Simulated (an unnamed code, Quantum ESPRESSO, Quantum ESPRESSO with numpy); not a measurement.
# Quantum ESPRESSO and the unnamed code on the carriers of Rb2Te

Aim: do two plane-wave programs agree on the gap, masses and deformation potentials of Rb2Te?

Method: DFT LDA, scalar-relativistic, plane waves, GBRV ultrasoft pseudopotentials, in the first sound run; inputs show where later runs differ, in Quantum ESPRESSO 7.5 and the unnamed code.

This is a report of a sequence of runs, with most program output left out.

## Step 1: Set-up

It takes space group Fm-3m (No. 225, cubic). Conventional cell: a = 8.261 Å, b = 8.261 Å, c = 8.261 Å, α = 90.00°, β = 90.00°, γ = 90.00°. Rb has 4 Te at 3.58 Å nearest. Nearest to Te lie 8 Rb at 3.58 Å. Farther neighbours and most contacts between anions are not listed.

## Step 2: Ground state, Quantum ESPRESSO

The self-consistent density of the unstrained cell, on which its band runs build.

Contents of scf.in:

```
 &control
    calculation='scf',
    prefix='x',
    outdir='./tmp',
    pseudo_dir='./pseudo',
    tprnfor=.true.,
    tstress=.true.,
 /
 &system
    ibrav=0,
    nat=3,
    ntyp=2,
    ecutwfc=40.0,
    ecutrho=240.0,
    occupations='fixed',
    nbnd=14,
 /
 &electrons
    conv_thr=1.0d-12,
    mixing_beta=0.7,
    electron_maxstep=100,
 /
ATOMIC_SPECIES
 Rb     85.4678  Rb.upf
 Te    127.6000  Te.upf
CELL_PARAMETERS angstrom
     0.000000000    4.130512670    4.130512670
     4.130512670    0.000000000    4.130512670
     4.130512670    4.130512670    0.000000000
ATOMIC_POSITIONS crystal
 Rb     0.250000000   0.250000000   0.250000000
 Rb     0.750000000   0.750000000   0.750000000
 Te     0.000000000   0.000000000   0.000000000
K_POINTS automatic
 6 6 6 0 0 0
```

Launch:

```
$ OMP_NUM_THREADS=1 mpirun -n 4 pw.x -nk 4 -in scf.in > scf.out
```

This step gave:

```yaml
free_energy: -1813.5293 eV
energy_per_atom: -604.5098 eV
volume_per_atom: 46.98 Å³
pressure: 0 GPa
gap_on_the_ground_state_mesh: 1.808 eV
```

At this level the gap is 1.81 eV on the k-mesh of the self-consistent run, which can miss the band edges.

## Step 3: Bands over the whole zone, Quantum ESPRESSO

Transport needs the bands over the whole zone. They are solved at fixed density on 12×12×12 points, with empty bands.

nscf.in, as its differences from scf.in of step 2:

```diff
@@ -1,3 +1,4 @@
  &control
-    calculation='scf',
+  verbosity = 'high'
+    calculation='nscf',
     prefix='x',
@@ -5,6 +6,5 @@
     pseudo_dir='./pseudo',
-    tprnfor=.true.,
-    tstress=.true.,
  /
  &system
+  nbnd = 21
     ibrav=0,
@@ -15,5 +15,6 @@
     occupations='fixed',
-    nbnd=14,
  /
  &electrons
+  diago_full_acc = .true.
+  diago_thr_init = 1.0d-9
     conv_thr=1.0d-12,
@@ -34,2 +35,2 @@
 K_POINTS automatic
- 6 6 6 0 0 0
+ 12 12 12 0 0 0
```

Launch:

```
$ OMP_NUM_THREADS=1 mpirun -n 4 pw.x -nk 4 -in nscf.in > nscf.out
```

This step gave:

| Property | Result |
| --- | --- |
| gap on the band mesh | 1.808 eV |

## Step 4: Effective masses, Quantum ESPRESSO

Central differences along 13 directions give the curvature at each extremum. Two step lengths are used, which the caption names.

bands.in, as its differences from nscf.in of step 3:

```diff
@@ -2,3 +2,3 @@
   verbosity = 'high'
-    calculation='nscf',
+    calculation='bands',
     prefix='x',
@@ -34,3 +34,12 @@
  Te     0.000000000   0.000000000   0.000000000
-K_POINTS automatic
- 12 12 12 0 0 0
+K_POINTS crystal
+ 159
+   0.000000000  0.000000000  0.000000000 1
+   0.000000000  0.005259132  0.005259132 1
+   0.005259132  0.000000000  0.005259132 1
+   0.005259132  0.005259132  0.000000000 1
+   0.003718768  0.003718768  0.007437536 1
+  -0.003718768  0.003718768  0.000000000 1
+   0.003718768  0.007437536  0.003718768 1
+  -0.003718768  0.000000000  0.003718768 1
+      [... 151 more points cut here ...]
```

Launch:

```
$ OMP_NUM_THREADS=1 mpirun -n 4 pw.x -nk 4 -in bands.in > bands.out
```

This step gave:

| Item | Value |
| --- | --- |
| gap | 1.808 eV |
| least direct gap at the extrema | 2.128 eV |

Principal masses from central differences at 0.008 and 0.03 1/Å; none where several bands meet, where no mass tensor could be fitted or where the gap at the point is too small for a parabola; 0.04 and 0.08 1/Å away from Γ, extrapolated to zero step, since the plane-wave count jumps with k. Band extrema:

```
      band  point  k1   k2   k3  valleys in the zone  degeneracy  E - E_VBM (eV)  direct gap there (eV)  m1 (m_e)  m2 (m_e)  m3 (m_e)  DOS mass of one valley (m_e)  conductivity mass (m_e)  non-parabolicity (1/eV)
conduction      Γ   0    0    0                    1           1           1.808                  2.128     0.277     0.277     0.277                         0.277                    0.277                        -
conduction      X   0  0.5  0.5                    3           1           2.792                  2.792     0.621      1.54      1.54                          1.14                     1.03                        -
   valence      X   0  0.5  0.5                    3           2               0                  2.792         -         -         -                             -                        -                        -
```

Cartesian directions of the cell. Directional masses, by row:

```
      band  point  branch from the edge  offset from the edge (eV)  m along 100 (m_e)  m along 010 (m_e)  m along 001 (m_e)  m along 110 (m_e)  m along 101 (m_e)  m along 011 (m_e)  m along 111 (m_e)
conduction      Γ                     1                          0              0.277              0.277              0.277              0.277              0.277              0.277              0.277
conduction      X                     1                          0              0.621               1.54               1.54              0.885              0.885               1.54               1.03
   valence      X                     1                          0               2.93               22.8               22.8               5.19               5.19               7.64               4.97
   valence      X                     2                          0               2.93              0.832              0.832                1.3                1.3              0.897               1.17
```

The refined gap is 1.808 eV, within a few meV of the value on the ground-state mesh. Spin–orbit coupling is left out, and with these heavy atoms it can move the edges and change the masses.

## Step 5: Transport from the interpolated bands, Quantum ESPRESSO

Boltzmann transport with one relaxation time: doping only moves the chemical potential, and τ drops out of the Seebeck and Hall coefficients.

This step: DFT LDA, scalar-relativistic, plane waves, GBRV ultrasoft pseudopotentials (Quantum ESPRESSO with numpy post-processing).

This step gave:

```yaml
hole_density_of_states_mass_at_300_k: 16.9 m_e, all valleys
electron_density_of_states_mass_at_300_k: 0.279 m_e, all valleys; rough where light
gap_used: 1.808 eV
```

Mean of the diagonal. Seebeck coefficient against n-type doping:

```
n-type doping (cm^-3)  300 K (μV/K)  600 K (μV/K)  900 K (μV/K)
               1.0e17          -527          -619          -673
               1.0e18          -330          -421          -475
               3.0e18          -240          -328          -382
               1.0e19          -149          -230          -281
               3.0e19         -85.3          -148          -194
               1.0e20         -40.5           -79          -112
               3.0e20         -20.5         -40.9         -61.7
               1.0e21         -15.2           -32             -
```

Mean of the diagonal. Seebeck coefficient against p-type doping:

```
p-type doping (cm^-3)  300 K (μV/K)  600 K (μV/K)  900 K (μV/K)
               1.0e17          1014          1069          1043
               1.0e18           816           870           894
               3.0e18           721           776           800
               1.0e19           617           672           696
               3.0e19           523           577           602
               1.0e20           419           473           498
               3.0e20           324           379           403
               1.0e21           221           275           299
```

Settings: bands on 12×12×12 points, 491 star functions (5 a point), sums on 77×77×77; no shift of the gap.

## Step 6: Deformation potentials, Quantum ESPRESSO

Levels of different cells share no zero. Differences between bands need none; single edges are taken against the potential at the nuclei and a deep semicore band.

Numbers from this step:

```yaml
bulk_modulus: 15.2 GPa
conduction_volume_potential: -0.288 eV, from the deepest semicore band
valence_volume_potential: 1.187 eV, from the deepest semicore band
c11: 23.4 GPa
c12: 11 GPa
c44: 5.6 GPa
effective_acoustic_potentials: 0.29 eV, electrons, as the scattering model takes them: the volume part, with a shear part where a uniaxial potential or b and d were obtained; below cubic symmetry the r.m.s. over the strain directions that were run, each counted once
volume_deformation_potential_of_the_gap: -1.475 eV, dE_gap/dlnV
pressure_coefficient_of_the_gap: 97 meV/GPa
```

Central differences at +-0.01; hydro per unit volume strain; trig: xy = yz = xz; mean over a degenerate set; potential at the nuclei: smooth potential under a Gaussian of 0.2 Å, mean over atoms; neither reference gives absolute potentials. Deformation, by row:

```
strain        band  point  kx (Å⁻¹)  ky (Å⁻¹)  kz (Å⁻¹)  dE/d(strain), from the electrostatic potential at the nuclei (eV)  the same from the deepest semicore band (eV)  lowest branch less the mean (eV)  highest branch less the mean (eV)
 hydro  conduction      Γ         0         0         0                                                             -0.339                                        -0.288                                 -                                  -
 hydro     valence      X    -0.761         0         0                                                              1.136                                         1.187                                 0                                  0
    zz  conduction      Γ         0         0         0                                                             -0.339                                        -0.289                                 -                                  -
    zz     valence      X    -0.761         0         0                                                              0.754                                         0.805                            -0.366                              0.366
    zz     valence      X         0         0    -0.761                                                              1.904                                         1.954                                 0                                  0
  trig  conduction      Γ         0         0         0                                                              -0.01                                        -0.014                                 -                                  -
  trig     valence      X    -0.761         0         0                                                             -0.004                                        -0.008                            -1.548                              1.548
```

One per cent more volume, by uniform scaling, moves the gap of 1.81 eV by -15 meV.

## Step 7: Zone-centre phonons and dielectric response, Quantum ESPRESSO

The response to fields and displacements at Γ gives ε∞, the Born charges and the optical modes.

This step: DFT LDA, scalar-relativistic, plane waves, GBRV ultrasoft pseudopotentials (Quantum ESPRESSO 7.5).

Contents of ph.in:

```
phonons
 &inputph
    prefix='x',
    outdir='./tmp',
    fildyn='g.dyn',
    tr2_ph=1.0d-16,
    epsil=.true.,
 /
0.000000000 0.000000000 0.000000000
```

scf.in is that of step 2.

Launch:

```
$ OMP_NUM_THREADS=1 mpirun -n 4 ph.x -nk 4 -in ph.in > ph.out
```

ε∞:

```
3.62 0.00 0.00
0.00 3.62 0.00
0.00 0.00 3.62
```

Born charge (rows field, columns displacement), before the sum rule (e), principal values of the symmetric part by kind of site:

```
atom  atoms with these values    low  middle   high   mean
 Rb1                        2   0.94    0.94   0.94   0.94
 Te3                        1  -1.88   -1.88  -1.88  -1.88
```

In full for Te3:

```
-1.88  0.00  0.00
 0.00 -1.88  0.00
 0.00  0.00 -1.88
```

Normalised displacements of the dynamical-matrix file; no sum rule. Modes at Γ, with each element's share of the kinetic energy (negative means imaginary):

```
mode  frequency (cm⁻¹)           symmetry  Rb %  Te %
   1              -6.1   T_1u G_15 G_4- I    57    43
   2              -6.1   T_1u G_15 G_4- I    57    43
   3              -6.1   T_1u G_15 G_4- I    57    43
   4              75.8  T_2g G_25' G_5+ R   100     0
   5              75.8  T_2g G_25' G_5+ R   100     0
   6              75.8  T_2g G_25' G_5+ R   100     0
   7              90.9   T_1u G_15 G_4- I    43    57
   8              90.9   T_1u G_15 G_4- I    43    57
   9              90.9   T_1u G_15 G_4- I    43    57
```

Displacements in mode 4 (75.8 cm⁻¹), the largest set to 1:
```
Rb1  0.58 -0.40 -1.00
Rb2 -0.58  0.40  1.00
Te3  0.00  0.00  0.00
```

Displacements in mode 7 (90.9 cm⁻¹), the largest set to 1:
```
Rb1 -0.14  0.32 -0.74
Rb2 -0.14  0.32 -0.74
Te3  0.19 -0.43  1.00
```

The ε∞ is isotropic, 3.62. Mean Born charge (rows field, columns displacement), before the sum rule: Rb1 0.94, Te3 -1.88 e.

## Step 8: Modes, infrared intensities and the static constant, Quantum ESPRESSO

The dynamical matrix is diagonalised with the sum rule, and the modes' dipoles give the ionic part of the static constant.

Contents of dynmat.in:

```
 &input
    fildyn='g.dyn',
    asr='simple',
    fileig='dynmat.eig',
    lperm=.true.,
 /
```

Launch:

```
$ dynmat.x -in dynmat.in > dynmat.out
```

Unit eigenvectors of the mass-weighted matrix after the sum rule; no LO-TO term. The modes at Γ (shares of kinetic energy by element, %):

```
mode  frequency (cm⁻¹)           symmetry  Rb %  Te %
   1               0.0   T_1u G_15 G_4- I    57    43
   2               0.0   T_1u G_15 G_4- I    57    43
   3               0.0   T_1u G_15 G_4- I    57    43
   4              76.1  T_2g G_25' G_5+ R   100     0
   5              76.1  T_2g G_25' G_5+ R   100     0
   6              76.1  T_2g G_25' G_5+ R   100     0
   7              91.0   T_1u G_15 G_4- I    43    57
   8              91.0   T_1u G_15 G_4- I    43    57
   9              91.0   T_1u G_15 G_4- I    43    57
```

Each mode apart, no LO-TO term. Infrared lines, with heights relative to the strongest:

```
position (cm⁻¹)  lines merged              label  IR intensity, relative
             76             3  T_2g G_25' G_5+ R                     0.0
             91             3   T_1u G_15 G_4- I                     100
```

ε₀ (ions relaxed, fixed cell):

```
5.67 0.00 0.00
0.00 5.67 0.00
0.00 0.00 5.67
```

The highest mode in this list at Γ, 91.0 cm⁻¹, has its largest share on Te (57 % of the kinetic energy). The infrared spectrum is led by the line at 91 cm⁻¹ (T_1u G_15 G_4- I).

## Step 9: Bands over the whole zone, the unnamed code

This step: DFT LDA, scalar-relativistic, plane waves, PAW; PAW set soft_1 (unnamed code).

Contents of input.yaml:

```yaml
crystal:
  lattice:
    - [0.0, 4.13051267, 4.13051267]
    - [4.13051267, 0.0, 4.13051267]
    - [4.13051267, 4.13051267, 0.0]
  atoms:
    - { symbol: Rb, position: [0.25, 0.25, 0.25] }
    - { symbol: Rb, position: [0.75, 0.75, 0.75] }
    - { symbol: Te, position: [0.0, 0.0, 0.0] }
kpoints:
  mp_grid: { grid: [6, 6, 6] }
  band_path:
    path:
      - [[0.0, 0.0, 0.0], [0.5, 0.0, 0.5], [0.625, 0.25, 0.625]]
      - [[0.375, 0.375, 0.75], [0.0, 0.0, 0.0], [0.5, 0.5, 0.5], [0.5, 0.25, 0.75], [0.5, 0.0, 0.5]]
    npoints: 8
hamiltonian:
  xc: lda
  pseudopotentials: { kind: paw, paw: { folder: soft_1 }, xc_functional: pbe }
scf:
  occupations: { method: gaussian, width: 0.01 }
  n_extra_bands: 9
output:
  eigenvalues: true
  boltztrap: { nscf_kmesh: [12, 12, 12] }
checkpoint:
  read: start.run
  write: ck
  compress: false
  write_wavefunctions: false
  write_every: 100000
```

Launch:

```
$ dft run input.yaml --threads 4 --pin off --max-ram 9216MiB --backend cpu --events-out ev --progress --plain --runs-dir out
```

Run time: 2.7 s. Hardware: 4 threads; peak memory 0.54 GiB.

This step gave:

```
free energy                         : -13171.8681 eV
energy per atom                     : -4390.6227 eV
volume per atom                     : 46.98 Å³/atom
gap on the ground-state mesh        : 1.809 eV
direct gap on the ground-state mesh : 2.128 eV
```

Electronic bands along the path, in eV, zero at the Fermi level of the run; v1 is the highest filled band, c1 the lowest empty one:

```
    point     v3     v2     v1    c1    c2    c3    c4
        Γ  -1.22  -1.22  -1.22  0.90  3.31  3.31  5.59
  halfway  -1.66  -1.06  -1.06  2.24  3.00  3.71  4.17
        X  -1.84  -0.90  -0.90  1.90  2.99  4.33  4.98
  halfway  -1.78  -0.98  -0.91  1.94  3.08  4.38  4.72
        U  -1.61  -1.15  -0.94  2.08  3.29  4.38  4.50
jump to K  -1.61  -1.15  -0.94  2.08  3.29  4.38  4.50
  halfway  -1.53  -1.14  -1.11  2.31  3.32  3.48  4.62
        Γ  -1.22  -1.22  -1.22  0.90  3.31  3.31  5.59
  halfway  -1.51  -1.13  -1.13  1.96  3.46  3.46  4.44
        L  -1.60  -1.04  -1.04  2.96  3.13  3.73  3.73
  halfway  -1.50  -1.23  -0.98  2.42  3.41  3.96  4.01
        W  -1.40  -1.40  -0.91  2.06  3.66  3.66  4.52
  halfway  -1.72  -1.06  -0.91  1.98  3.17  4.25  4.74
        X  -1.84  -0.90  -0.90  1.90  2.99  4.33  4.98
```

On this path the gap is indirect, 1.81 eV, with the valence top at X and the conduction bottom at Γ. The least direct gap is 2.13 eV.

## Step 10: Effective masses, the unnamed code

input.yaml, the sections that differ from step 9:

```yaml
kpoints:
  mp_grid: { grid: [6, 6, 6] }
output:
  eigenvalues: true
  eigenstates:
    kpoints:
      - [0.0, 0.0, 0.0]
      - [0.0, 0.005259132, 0.005259132]
      - [0.005259132, 0.0, 0.005259132]
      - [0.005259132, 0.005259132, 0.0]
      - [0.003718768, 0.003718768, 0.007437536]
      - [-0.003718768, 0.003718768, 0.0]
      - [0.003718768, 0.007437536, 0.003718768]
      - [-0.003718768, 0.0, 0.003718768]
      [... 151 more points cut here ...]
# crystal, hamiltonian, scf, checkpoint: as in step 9
```

It took 3.6 s on 4 threads; peak memory 0.66 GiB.

Principal masses from central differences at 0.008 and 0.03 1/Å; none where several bands meet, where no mass tensor could be fitted or where the gap at the point is too small for a parabola. Band extrema:

```
      band  point  k1    k2    k3  valleys in the zone  degeneracy  E - E_VBM (eV)  direct gap there (eV)  m1 (m_e)  m2 (m_e)  m3 (m_e)  DOS mass of one valley (m_e)  conductivity mass (m_e)  non-parabolicity (1/eV)
conduction      Γ   0     0     0                    1           1           1.808                  2.128     0.277     0.277     0.277                         0.277                    0.277                        -
conduction      X   0  -0.5  -0.5                    3           1           2.804                  2.804     0.622      1.58      1.58                          1.16                     1.04                        -
   valence      X   0  -0.5  -0.5                    3           2               0                  2.804         -         -         -                             -                        -                        -
```

Cartesian directions of the cell. Directional masses, by row:

```
      band  point  branch from the edge  offset from the edge (eV)  m along 100 (m_e)  m along 010 (m_e)  m along 001 (m_e)  m along 110 (m_e)  m along 101 (m_e)  m along 011 (m_e)  m along 111 (m_e)
conduction      Γ                     1                          0              0.277              0.277              0.277              0.277              0.277              0.277              0.277
conduction      X                     1                          0              0.622               1.58               1.58              0.892              0.892               1.57               1.04
   valence      X                     1                          0               2.94                 23                 23                5.2                5.2               7.66               4.99
   valence      X                     2                          0               2.94              0.836              0.836                1.3                1.3              0.902               1.17
```

The refined gap is 1.808 eV, within a few meV of the value on the ground-state mesh. Spin–orbit coupling is left out, and with these heavy atoms it can move the edges and change the masses.

(Continued in part 2 of 2.)

[Launcher and loader lines and one remark on files are left out of these logs.]

[Logs are printed without paths, hosts, clocks, repeated set-up lines and the standing remarks that a program may print on its own settings, such as how far it seeks lower states.]

[Hosts, paths, dates, database ids (printed as entryN), source tags and the programs' standing remarks are cut or masked in the printed files.]
